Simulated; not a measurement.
## Angle-resolved view of trilayer MgCl2

How far below the vacuum do the levels of trilayer MgCl2 lie, and where along the normal do they sit?

Program: an electronic-structure code. Level of theory: DFT, PBEsol, plane-wave PAW, default files, scalar-relativistic. Results are calculated unless marked as measured.

## 1. Set-up

The cell holds 9 atoms: 6 Cl and 3 Mg. Its edges and angles: a = 3.933 Å, b = 3.933 Å, c = 28.991 Å, α = 90.0°, β = 90.0°, γ = 90.0°. It derives from MgCl2. How the cell was made: sheets cut from a layered crystal; 3 sheets. Regions: L1, 1 atom (1 Cl); L2, 1 atom (1 Mg); L3, 1 atom (1 Cl); mid, 1 atom (1 Mg); rest, 5 atoms (4 Cl and 1 Mg). Vacuum lies along c.

As a file:

```cif
data_structure
_symmetry_space_group_name_H-M 'P 1'
_symmetry_Int_Tables_number 1
_cell_length_a 3.9335
_cell_length_b 3.9335
_cell_length_c 28.9906
_cell_angle_alpha 90.000
_cell_angle_beta 90.000
_cell_angle_gamma 90.000
_cell_volume 448.55
loop_
_atom_site_label
_atom_site_type_symbol
_atom_site_fract_x
_atom_site_fract_y
_atom_site_fract_z
_atom_site_occupancy
Cl1 Cl 0.00000 0.50000 0.74130 1
Mg2 Mg 0.50000 0.50000 0.69539 1
Cl3 Cl 0.50000 0.00000 0.64947 1
Cl4 Cl 0.00000 0.50000 0.54591 1
Mg5 Mg 0.50000 0.50000 0.50000 1
Cl6 Cl 0.50000 0.00000 0.45409 1
Cl7 Cl 0.00000 0.50000 0.35053 1
Mg8 Mg 0.50000 0.50000 0.30461 1
Cl9 Cl 0.50000 0.00000 0.25870 1
```

## 2. Relaxing the atoms

Levels and vacuum steps follow bond lengths, so the atoms are relaxed first. A dispersion term is on, which sets the spacing of the sheets.

File input.yaml:

```yaml
crystal:
  lattice:
    - [3.933483, 0.0, 0.0]
    - [0.0, 3.933483, 0.0]
    - [0.0, 0.0, 28.9906129046]
  atoms:
    - { symbol: Cl, position: [0.0, 0.5, 0.74129557] }
    - { symbol: Mg, position: [0.5, 0.5, 0.695385141] }
    - { symbol: Cl, position: [0.5, 0.0, 0.649474713] }
    - { symbol: Cl, position: [0.0, 0.5, 0.545910428] }
    - { symbol: Mg, position: [0.5, 0.5, 0.5] }
    - { symbol: Cl, position: [0.5, 0.0, 0.454089572] }
    - { symbol: Cl, position: [0.0, 0.5, 0.350525287] }
    - { symbol: Mg, position: [0.5, 0.5, 0.304614859] }
    - { symbol: Cl, position: [0.5, 0.0, 0.25870443] }
kpoints:
  mp_grid: { grid: [6, 6, 1] }
scf:
  occupations: { method: fermi_dirac, width: 0.02 }
  n_extra_bands: 9
hamiltonian:
  xc: pbesol
  pseudopotentials: { kind: paw }
  dispersion: d3bj
output:
  forces: true
  write_potential: true
  volumetric_format: []
relax:
  f_tol: 0.03
  max_steps: 45
```

Launch:

```
$ dft run input.yaml --threads 4 --pin off --max-ram 10240MiB --backend cpu --events-out ev --progress --plain --runs-dir out
```

Numbers of over 12 decimals in the logs are rounded to 6 here.

Log:

```text
scf.n_extra_bands = 9 over 36 filled bands (N_el = 72.0): the run solves 45 bands
Engine: dft, x86_64-unknown-linux-gnu
Pseudopotentials: kind: paw
Pseudopotential: Cl, paw, valence charge 7, recommended cutoff 420 eV (normal), Cl.paw
Pseudopotential: Mg, paw, valence charge 10, recommended cutoff 420 eV (normal), Mg.paw
Functional definition: PBEsol
  exchange = pbesol_x
  correlation = pbesol_c
Crystal: 9 atoms, lattice volume = 448.551 Å³
Basis set: ecut = 420 eV, 8833 PW (Γ), exchange–correlation on 54×54×400 points (8 copies of the dense FFT grid, shifted against one another)
Bands: 45, of which v1, the nominal top of the filled ones, is band 36 counted from 1 (35 counted from 0)
Symmetry: 8 space group operations
Space group: P-4m2 (ITA 115), of the structure as read, at distance tolerance 7.7e-5 Å
k-points: 10 of 36
Non-local potential: Cl, projectors of the file, l = 0: 2, l = 1: 2, l = 2: 2
Non-local potential: Mg, projectors of the file, l = 0: 3, l = 1: 2, l = 2: 1
PAW form: soft (Blöchl's): semilocal exchange-correlation on the pseudo side does not see the compensation charge
PAW frozen core: Cl, regenerated for the run's functional, and the local potential with it (the file was generated under x = pbe(κ = 0.804, μ = 0.219515), c = pbe(β = 0.066725))
PAW frozen core: Mg, regenerated for the run's functional, and the local potential with it (the file was generated under x = pbe(κ = 0.804, μ = 0.219515), c = pbe(β = 0.066725))
PAW one-centre angular grid: Cl, 110 points (default); XC on 64 Gauss nodes
PAW one-centre angular grid: Mg, 110 points (default); XC on 64 Gauss nodes
Initial density: superposition of atomic densities (neutral atoms: chi_scale 0, normalization atom), corrected by the library's trained network
Initial wavefunctions: pseudopotential atomic-orbital guess
Functional: x = pbesol(κ = 0.804, μ = 0.123457), c = pbesol(β = 0.046)
SCF iter   1: F=—  HF=-12117.763742 eV  |F-HF|=—  |Δ(HF+E_count)|=         —  Δρ=1.86e-3  dr2=2.02e-2  ethr=1.77e-3  ⟨swp⟩=10.8  Hψ=2333  notcnv=0
preconditioner: auto → Resta (q_TF=auto, 2.011 Å⁻¹)  ε∞=2.1  [insulator: Δε(μ)=4.846 eV  Ē_g=11.592 eV  σ=0.020 eV  W_gap=1.00  n_scr=62 (ndim 8)  ℏωp=12.1 eV  f_vac=0.444  D(μ)=0.00/eV (n_scr^D=0)  ε∞_Penn≈2.1  vacuum switching on, ρ_ref=9.7e-3 e/Å³]
SCF iter   2: F=—  HF=-12117.761578 eV  |F-HF|=—  |Δ(HF+E_count)|=   2.16e-3  Δρ=8.01e-4  dr2=3.90e-3  ethr=2.80e-5  ⟨swp⟩=2.8  Hψ=823  notcnv=0  defer=28
SCF iter   3: F=—  HF=-12117.761697 eV  |F-HF|=—  |Δ(HF+E_count)|=   1.19e-4  Δρ=2.82e-4  dr2=4.27e-4  ethr=5.41e-6  ⟨swp⟩=2.3  Hψ=707  notcnv=0  defer=28
SCF iter   4: F=—  HF=-12117.761632 eV  |F-HF|=—  |Δ(HF+E_count)|=   6.54e-5  Δρ=8.98e-5  dr2=2.76e-5  ethr=5.93e-7  ⟨swp⟩=2.0  Hψ=613  notcnv=0  defer=28
iter 5 did not close the SCF: its close was put off for the readings that it lacked (scf_convergence_deferred on its scf_iter line)
SCF iter   5: F=-12117.761668 eV  HF=-12117.761667 eV  |F-HF|=8.65e-7  |Δ(HF+E_count)|=   3.50e-5  Δρ=1.74e-5  dr2=2.74e-6  ethr=3.83e-8  ⟨swp⟩=2.0  Hψ=591  notcnv=0  defer=28
SCF iter   6: F=-12117.761669 eV  HF=-12117.761669 eV  |F-HF|=7.64e-8  |Δ(HF+E_count)|=   1.51e-6  Δρ=3.06e-6  dr2=5.72e-8  ethr=3.80e-9  ⟨swp⟩=7.9  Hψ=3065  notcnv=0
SCF 1 converged in 6 iterations: F = -12117.761669 eV  dr2 = 5.72e-8
  greatest PAW one-centre occupation: 1.000 electrons in one spin orbital (limit 2), on the Mg atom at site 7 (counted from 0), in its partial waves of l = 0
relax step   1: F+E_penalty+E_count = -12117.76166863 eV  Δ(F+E_penalty+E_count) = +0.000e0 eV  max|allowed force component| = 1.393e-1 eV/Å  Δτ_max = 0.0000 Å  (6 SCF iters, dr2 threshold 2.25e-5 eV, accepted)
Initial density: handed on by an earlier stage of this run
Initial wavefunctions: those handed on with the density
iter 1 solved again at ethr=1.55e-4 eV; its pass at ethr=3.10e-3 eV (dr2=1.12e-1 eV) is discarded
SCF iter   1: F=—  HF=-12117.799029 eV  |F-HF|=—  |Δ(HF+E_count)|=         —  Δρ=5.05e-3  dr2=1.14e-1  ethr=1.55e-4  ⟨swp⟩=1.6  Hψ=1906  notcnv=0  defer=25
preconditioner: auto → Resta (q_TF=auto, 2.011 Å⁻¹)  ε∞=2.1  [insulator: Δε(μ)=4.902 eV  Ē_g=11.683 eV  σ=0.020 eV  W_gap=1.00  n_scr=62 (ndim 8)  ℏωp=12.1 eV  f_vac=0.452  D(μ)=0.00/eV (n_scr^D=0)  ε∞_Penn≈2.1  vacuum switching on, ρ_ref=9.9e-3 e/Å³]
SCF iter   2: F=—  HF=-12117.793493 eV  |F-HF|=—  |Δ(HF+E_count)|=   5.54e-3  Δρ=2.57e-3  dr2=2.25e-2  ethr=1.55e-4  ⟨swp⟩=2.2  Hψ=661  notcnv=0  defer=25
SCF iter   3: F=—  HF=-12117.798238 eV  |F-HF|=—  |Δ(HF+E_count)|=   4.75e-3  Δρ=7.50e-4  dr2=2.96e-3  ethr=3.13e-5  ⟨swp⟩=3.0  Hψ=681  notcnv=0  defer=28
SCF iter   4: F=—  HF=-12117.798958 eV  |F-HF|=—  |Δ(HF+E_count)|=   7.20e-4  Δρ=1.18e-4  dr2=3.90e-5  ethr=4.11e-6  ⟨swp⟩=2.1  Hψ=691  notcnv=0  defer=28
SCF iter   5: F=—  HF=-12117.799020 eV  |F-HF|=—  |Δ(HF+E_count)|=   6.17e-5  Δρ=2.90e-5  dr2=4.97e-6  ethr=5.42e-8  ⟨swp⟩=2.0  Hψ=667  notcnv=0  defer=28
SCF iter   6: F=-12117.799025 eV  HF=-12117.799025 eV  |F-HF|=1.61e-7  |Δ(HF+E_count)|=   5.03e-6  Δρ=5.62e-6  dr2=1.59e-7  ethr=1.68e-9  ⟨swp⟩=10.0  Hψ=3215  notcnv=0
SCF 2 converged in 6 iterations: F = -12117.799025 eV  dr2 = 1.59e-7
  Residual-converged pass: ⟨swp⟩=1.1  Hψ=491  notcnv=0  max |occ|·‖R‖ = 6.8e-9 eV (tolerance 1.0e-8 eV)  dr2=1.59e-7  dr2_onsite=1.73e-9  max |Δocc| = 0.0e0
relax step   2: F+E_penalty+E_count = -12117.79902524 eV  Δ(F+E_penalty+E_count) = -3.736e-2 eV  max|allowed force component| = 6.924e-2 eV/Å  Δτ_max = 0.1947 Å  (6 SCF iters, dr2 threshold 1.21e-6 eV, accepted)
SCF iter   1: F=—  HF=-12117.828442 eV  |F-HF|=—  |Δ(HF+E_count)|=         —  Δρ=5.21e-3  dr2=1.19e-1  ethr=1.69e-3  ⟨swp⟩=5.9  Hψ=1450  notcnv=0  defer=11
preconditioner: auto → Resta (q_TF=auto, 2.011 Å⁻¹)  ε∞=2.1  [insulator: Δε(μ)=4.914 eV  Ē_g=11.723 eV  σ=0.020 eV  W_gap=1.00  n_scr=62 (ndim 8)  ℏωp=12.1 eV  f_vac=0.462  D(μ)=0.00/eV (n_scr^D=0)  ε∞_Penn≈2.1  vacuum switching on, ρ_ref=1.0e-2 e/Å³]
SCF iter   2: F=—  HF=-12117.823924 eV  |F-HF|=—  |Δ(HF+E_count)|=   4.52e-3  Δρ=2.66e-3  dr2=2.40e-2  ethr=1.66e-4  ⟨swp⟩=2.4  Hψ=756  notcnv=0  defer=26
SCF iter   3: F=—  HF=-12117.829137 eV  |F-HF|=—  |Δ(HF+E_count)|=   5.21e-3  Δρ=7.56e-4  dr2=3.04e-3  ethr=3.33e-5  ⟨swp⟩=3.0  Hψ=689  notcnv=0  defer=26
SCF iter   4: F=—  HF=-12117.829841 eV  |F-HF|=—  |Δ(HF+E_count)|=   7.04e-4  Δρ=1.22e-4  dr2=4.61e-5  ethr=4.22e-6  ⟨swp⟩=2.2  Hψ=695  notcnv=0  defer=26
SCF iter   5: F=—  HF=-12117.829920 eV  |F-HF|=—  |Δ(HF+E_count)|=   7.90e-5  Δρ=3.21e-5  dr2=6.00e-6  ethr=6.40e-8  ⟨swp⟩=2.1  Hψ=669  notcnv=0  defer=26
SCF iter   6: F=—  HF=-12117.829926 eV  |F-HF|=—  |Δ(HF+E_count)|=   6.06e-6  Δρ=6.82e-6  dr2=2.30e-7  ethr=8.33e-9  ⟨swp⟩=2.0  Hψ=649  notcnv=0  defer=26
SCF iter   7: F=-12117.829926 eV  HF=-12117.829926 eV  |F-HF|=9.44e-9  |Δ(HF+E_count)|=   2.65e-7  Δρ=1.78e-6  dr2=1.91e-8  ethr=1.39e-10  ⟨swp⟩=9.2  Hψ=2866  notcnv=0
SCF 3 converged in 7 iterations: F = -12117.829926 eV  dr2 = 1.91e-8
relax step   3: F+E_penalty+E_count = -12117.82992637 eV  Δ(F+E_penalty+E_count) = -3.090e-2 eV  max|allowed force component| = 2.764e-2 eV/Å  Δτ_max = 0.1960 Å  (7 SCF iters, accepted)
SCF iter   1: F=—  HF=-12117.852495 eV  |F-HF|=—  |Δ(HF+E_count)|=         —  Δρ=5.45e-3  dr2=1.31e-1  ethr=1.82e-3  ⟨swp⟩=6.0  Hψ=1439  notcnv=0  defer=6
preconditioner: auto → Resta (q_TF=auto, 2.011 Å⁻¹)  ε∞=2.1  [insulator: Δε(μ)=4.908 eV  Ē_g=11.749 eV  σ=0.020 eV  W_gap=1.00  n_scr=62 (ndim 8)  ℏωp=12.1 eV  f_vac=0.476  D(μ)=0.00/eV (n_scr^D=0)  ε∞_Penn≈2.1  vacuum switching on, ρ_ref=1.0e-2 e/Å³]
SCF iter   2: F=—  HF=-12117.847791 eV  |F-HF|=—  |Δ(HF+E_count)|=   4.70e-3  Δρ=2.78e-3  dr2=2.62e-2  ethr=1.81e-4  ⟨swp⟩=2.5  Hψ=721  notcnv=0  defer=35
SCF iter   3: F=—  HF=-12117.853587 eV  |F-HF|=—  |Δ(HF+E_count)|=   5.80e-3  Δρ=7.96e-4  dr2=3.36e-3  ethr=3.64e-5  ⟨swp⟩=3.3  Hψ=671  notcnv=0  defer=35
SCF iter   4: F=—  HF=-12117.854368 eV  |F-HF|=—  |Δ(HF+E_count)|=   7.81e-4  Δρ=1.29e-4  dr2=5.11e-5  ethr=4.67e-6  ⟨swp⟩=2.0  Hψ=668  notcnv=0  defer=35
SCF iter   5: F=—  HF=-12117.854441 eV  |F-HF|=—  |Δ(HF+E_count)|=   7.30e-5  Δρ=3.26e-5  dr2=6.38e-6  ethr=7.10e-8  ⟨swp⟩=2.0  Hψ=681  notcnv=0  defer=35
SCF iter   6: F=—  HF=-12117.854447 eV  |F-HF|=—  |Δ(HF+E_count)|=   5.85e-6  Δρ=7.66e-6  dr2=2.83e-7  ethr=8.86e-9  ⟨swp⟩=2.0  Hψ=639  notcnv=0  defer=35
SCF iter   7: F=-12117.854447 eV  HF=-12117.854447 eV  |F-HF|=1.28e-8  |Δ(HF+E_count)|=   2.80e-7  Δρ=2.01e-6  dr2=2.44e-8  ethr=1.39e-10  ⟨swp⟩=9.2  Hψ=2882  notcnv=0
SCF 4 converged in 7 iterations: F = -12117.854447 eV  dr2 = 2.44e-8
  greatest PAW one-centre occupation: 1.000 electrons in one spin orbital (limit 2), on the Mg atom at site 4 (counted from 0), in its partial waves of l = 0
relax step   4: F+E_penalty+E_count = -12117.85444750 eV  Δ(F+E_penalty+E_count) = -2.452e-2 eV  max|allowed force component| = 2.160e-2 eV/Å  Δτ_max = 0.1977 Å  (7 SCF iters, accepted)
SCF iter   1: F=—  HF=-12117.865233 eV  |F-HF|=—  |Δ(HF+E_count)|=         —  Δρ=5.28e-3  dr2=1.23e-1  ethr=1.69e-3  ⟨swp⟩=6.1  Hψ=1441  notcnv=0  defer=9
preconditioner: auto → Resta (q_TF=auto, 2.011 Å⁻¹)  ε∞=2.1  [insulator: Δε(μ)=4.915 eV  Ē_g=11.781 eV  σ=0.020 eV  W_gap=1.00  n_scr=62 (ndim 8)  ℏωp=12.1 eV  f_vac=0.488  D(μ)=0.00/eV (n_scr^D=0)  ε∞_Penn≈2.1  vacuum switching on, ρ_ref=1.0e-2 e/Å³]
SCF iter   2: F=—  HF=-12117.860520 eV  |F-HF|=—  |Δ(HF+E_count)|=   4.71e-3  Δρ=2.69e-3  dr2=2.45e-2  ethr=1.70e-4  ⟨swp⟩=2.4  Hψ=703  notcnv=0  defer=37
SCF iter   3: F=—  HF=-12117.865750 eV  |F-HF|=—  |Δ(HF+E_count)|=   5.23e-3  Δρ=7.83e-4  dr2=3.24e-3  ethr=3.40e-5  ⟨swp⟩=3.1  Hψ=665  notcnv=0  defer=37
SCF iter   4: F=—  HF=-12117.866460 eV  |F-HF|=—  |Δ(HF+E_count)|=   7.10e-4  Δρ=1.26e-4  dr2=4.90e-5  ethr=4.50e-6  ⟨swp⟩=2.0  Hψ=664  notcnv=0  defer=37
SCF iter   5: F=—  HF=-12117.866523 eV  |F-HF|=—  |Δ(HF+E_count)|=   6.26e-5  Δρ=3.23e-5  dr2=5.99e-6  ethr=6.81e-8  ⟨swp⟩=2.0  Hψ=680  notcnv=0  defer=37
SCF iter   6: F=—  HF=-12117.866529 eV  |F-HF|=—  |Δ(HF+E_count)|=   5.70e-6  Δρ=7.38e-6  dr2=2.56e-7  ethr=8.31e-9  ⟨swp⟩=2.0  Hψ=628  notcnv=0  defer=37
SCF iter   7: F=-12117.866529 eV  HF=-12117.866529 eV  |F-HF|=1.03e-8  |Δ(HF+E_count)|=   2.39e-7  Δρ=1.94e-6  dr2=2.19e-8  ethr=1.39e-10  ⟨swp⟩=9.5  Hψ=2898  notcnv=0
SCF 5 converged in 7 iterations: F = -12117.866529 eV  dr2 = 2.19e-8
relax step   5: F+E_penalty+E_count = -12117.86652879 eV  Δ(F+E_penalty+E_count) = -1.208e-2 eV  max|allowed force component| = 1.528e-2 eV/Å  Δτ_max = 0.1922 Å  (7 SCF iters, accepted)
SCF iter   1: F=—  HF=-12117.866886 eV  |F-HF|=—  |Δ(HF+E_count)|=         —  Δρ=1.54e-3  dr2=1.01e-2  ethr=1.41e-4  ⟨swp⟩=5.1  Hψ=1226  notcnv=0  defer=37
preconditioner: auto → Resta (q_TF=auto, 2.011 Å⁻¹)  ε∞=2.1  [insulator: Δε(μ)=4.930 eV  Ē_g=11.785 eV  σ=0.020 eV  W_gap=1.00  n_scr=62 (ndim 8)  ℏωp=12.1 eV  f_vac=0.489  D(μ)=0.00/eV (n_scr^D=0)  ε∞_Penn≈2.1  vacuum switching on, ρ_ref=1.0e-2 e/Å³]
SCF iter   2: F=—  HF=-12117.866567 eV  |F-HF|=—  |Δ(HF+E_count)|=   3.19e-4  Δρ=7.95e-4  dr2=2.08e-3  ethr=1.41e-5  ⟨swp⟩=2.0  Hψ=733  notcnv=0  defer=37
SCF iter   3: F=—  HF=-12117.866988 eV  |F-HF|=—  |Δ(HF+E_count)|=   4.21e-4  Δρ=2.25e-4  dr2=2.79e-4  ethr=2.89e-6  ⟨swp⟩=2.1  Hψ=618  notcnv=0  defer=37
SCF iter   4: F=—  HF=-12117.867042 eV  |F-HF|=—  |Δ(HF+E_count)|=   5.39e-5  Δρ=3.59e-5  dr2=3.45e-6  ethr=3.87e-7  ⟨swp⟩=2.0  Hψ=610  notcnv=0  defer=37
SCF iter   5: F=—  HF=-12117.867069 eV  |F-HF|=—  |Δ(HF+E_count)|=   2.72e-5  Δρ=7.69e-6  dr2=3.75e-7  ethr=4.79e-9  ⟨swp⟩=2.0  Hψ=658  notcnv=0  defer=37
SCF iter   6: F=-12117.867069 eV  HF=-12117.867069 eV  |F-HF|=1.43e-8  |Δ(HF+E_count)|=   2.79e-7  Δρ=1.81e-6  dr2=1.26e-8  ethr=1.39e-10  ⟨swp⟩=9.4  Hψ=2969  notcnv=0
SCF 6 converged in 6 iterations: F = -12117.867069 eV  dr2 = 1.26e-8
relax step   6: F+E_penalty+E_count = -12117.86706933 eV  Δ(F+E_penalty+E_count) = -5.405e-4 eV  max|allowed force component| = 5.866e-3 eV/Å  Δτ_max = 0.0562 Å  (6 SCF iters, accepted)
NSCF: frozen V_eff on 10 k-points
the band table was solved once a step of the walk had ended and its energy, with any forces and stress, was formed, with the checks that follow a solve (2682 applications of the Hamiltonian). They found nothing against the state; the energy, forces and stress were not computed again (output.eigenvalues in the input reference)
WARN: The output density's exchange-correlation potential varies sharply where the density is thin. Do not read a vacuum level from v_tot or v_xc, or from such a field of the output density. On a cell that repeats whose density bears no net charge and no dipole along the vacuum's axis use v_es (v_loc + v_h of the components); under efield.dipole_correction with no amplitude use v_es + v_field, which holds any externa [...]
SCF converged after 6 iterations
Free energy (F): -12117.867069 eV
Harris-Foulkes:  -12117.867069 eV  (|F-HF|=1.43e-8)
Internal energy: -12117.867069 eV  (E = F + TS)
E sigma→0 (E₀):  -12117.867069 eV
Fermi energy:    -1.021823 eV
--- Per-component energies (eV) ---
  E_band       = -1605.722306
  E_kinetic    = 1195.157315
  E_local      = -45081.373645  (includes V_loc(G=0)·N_el)
  E_nonlocal   = 461.548426
  E_hartree    = 21361.780964
  E_xc         = -722.009554
  E_vxc        = -839.889143  (∫ρ·V_xc dr)
  E_paw        = -4695.059916  (= ΣΔE_a)
  E_vpaw       = -64.725111  (= ΣTr[D̂ρ^β])
  E_aug_tail   = 0.000546  (compensation charges beyond the density's cutoff)
  E_ewald      = 15362.691766
  E_disp       = -1.250152  (pairwise vdW)
  E_core_change = 0.647179  (= ΣΔE_core)
  E_smearing   = -0.000000  (= −TS)
  E_closure    = 0.000000  (closes the sum)
  Σ components = -12117.867069   (vs F -12117.867069, Δ=0.00e0)
--- Forces (eV/Å), atoms counted from 1 ---
  atom   1  Cl    -0.00000000    -0.00000000    -0.00385204
  atom   2  Mg     0.00000000    -0.00000000     0.00140614
  atom   3  Cl    -0.00000000    -0.00000000     0.00586615
  atom   4  Cl    -0.00000000     0.00000000    -0.00304226
  atom   5  Mg     0.00000000    -0.00000000    -0.00000000
  atom   6  Cl    -0.00000000    -0.00000000     0.00304226
  atom   7  Cl    -0.00000000    -0.00000000    -0.00586615
  atom   8  Mg     0.00000000    -0.00000000    -0.00140614
  atom   9  Cl    -0.00000000     0.00000000     0.00385204
  max |Σ_I F_I| component: 4.57e-16 eV/Å
--- Band table (eV; the first three rows and the last of 10) ---
  k-point 0: bands = [... 32 lower, -3.5988, -3.5988, -3.5140, -3.5140, 1.4223, 1.8993, 2.5745, 2.7708, ... 5 higher]
  k-point 1: bands = [... 32 lower, -3.6139, -3.6023, -3.5853, -3.5235, 1.9932, 2.3348, 2.8475, 3.1803, ... 5 higher]
  k-point 2: bands = [... 32 lower, -3.5993, -3.5734, -3.5627, -3.5336, 2.9668, 3.0018, 3.0439, 4.1608, ... 5 higher]
  k-point 9: bands = [... 32 lower, -4.3800, -4.2322, -3.8701, -3.5928, 3.0523, 3.0523, 3.5736, 3.5736, ... 5 higher]
--- Relaxed structure (6 steps of the walk, 6 accepted, 0 SCFs on fresh bases) ---
  F+E_penalty+E_count = -12117.86706933 eV   max|allowed force component| = 5.866e-3 eV/Å
  atoms:
    - { symbol: Cl, position: [5.903795929177943e-18, 0.5, 0.712435] }
    - { symbol: Mg, position: [0.5, 0.5, 0.667491] }
    - { symbol: Cl, position: [0.5, 0, 0.622968] }
    - { symbol: Cl, position: [3.112104302800631e-19, 0.5, 0.544389] }
    - { symbol: Mg, position: [0.5, 0.5, 0.500000] }
    - { symbol: Cl, position: [0.5, 0, 0.455611] }
    - { symbol: Cl, position: [-5.4223084837502755e-18, 0.5, 0.377032] }
    - { symbol: Mg, position: [0.5, 0.5, 0.332509] }
    - { symbol: Cl, position: [0.5, 0, 0.287565] }
```

Run time: 33 s. Hardware: 4 threads of Intel Xeon at 2.70GHz, shared host; peak memory 0.81 GiB.

The steps of the relaxation:

```
step  energy less that of the first step (eV)  largest force component (eV/Å)
   1                                   0.0000                          0.1393
   2                                  -0.0374                          0.0692
   3                                  -0.0683                          0.0276
   4                                  -0.0928                          0.0216
   5                                  -0.1049                          0.0153
   6                                  -0.1054                          0.0059
```

The run keeps the 8 symmetry operations that it works with, so distortions that break them were not tested.

The atoms that moved most (Å):

```
atom     dx     dy      dz  length
 Cl9  0.000  0.000   0.837   0.837
 Cl1  0.000  0.000  -0.837   0.837
 Mg8  0.000  0.000   0.809   0.809
 Mg2  0.000  0.000  -0.809   0.809
 Cl7  0.000  0.000   0.768   0.768
 Cl3  0.000  0.000  -0.768   0.768
 Cl6  0.000  0.000   0.044   0.044
 Cl4  0.000  0.000  -0.044   0.044
```

This step gave:

```
free energy                                                         : -12117.8671 eV
Fermi energy                                                        : -1.022 eV
symmetry operations                                                 : 8
gap on the k-mesh                                                   : 4.936 eV
ionisation potential, upper face                                    : 8.043 eV
upper vacuum level less the lowest empty level (Kohn–Sham affinity) : 3.107 eV
ionisation potential, lower face                                    : 8.043 eV
```

The relaxation ends 12 meV an atom lower, with a largest force component of 0.0059 eV/Å.

(Part 1 of 3 ends here.)

[Logs are printed without paths, hosts, clocks, repeated set-up lines and the standing remarks that a program may print on its own settings, such as how far it seeks lower states.]

[Hosts, paths, dates, database ids (printed as entryN), source tags and the programs' standing remarks are cut or masked in the printed files.]

[Maps of the electrostatic potential energy from the program leave out the sawtooth potential of an applied field or a dipole correction, so their vacuum need not be flat; work functions include it.]
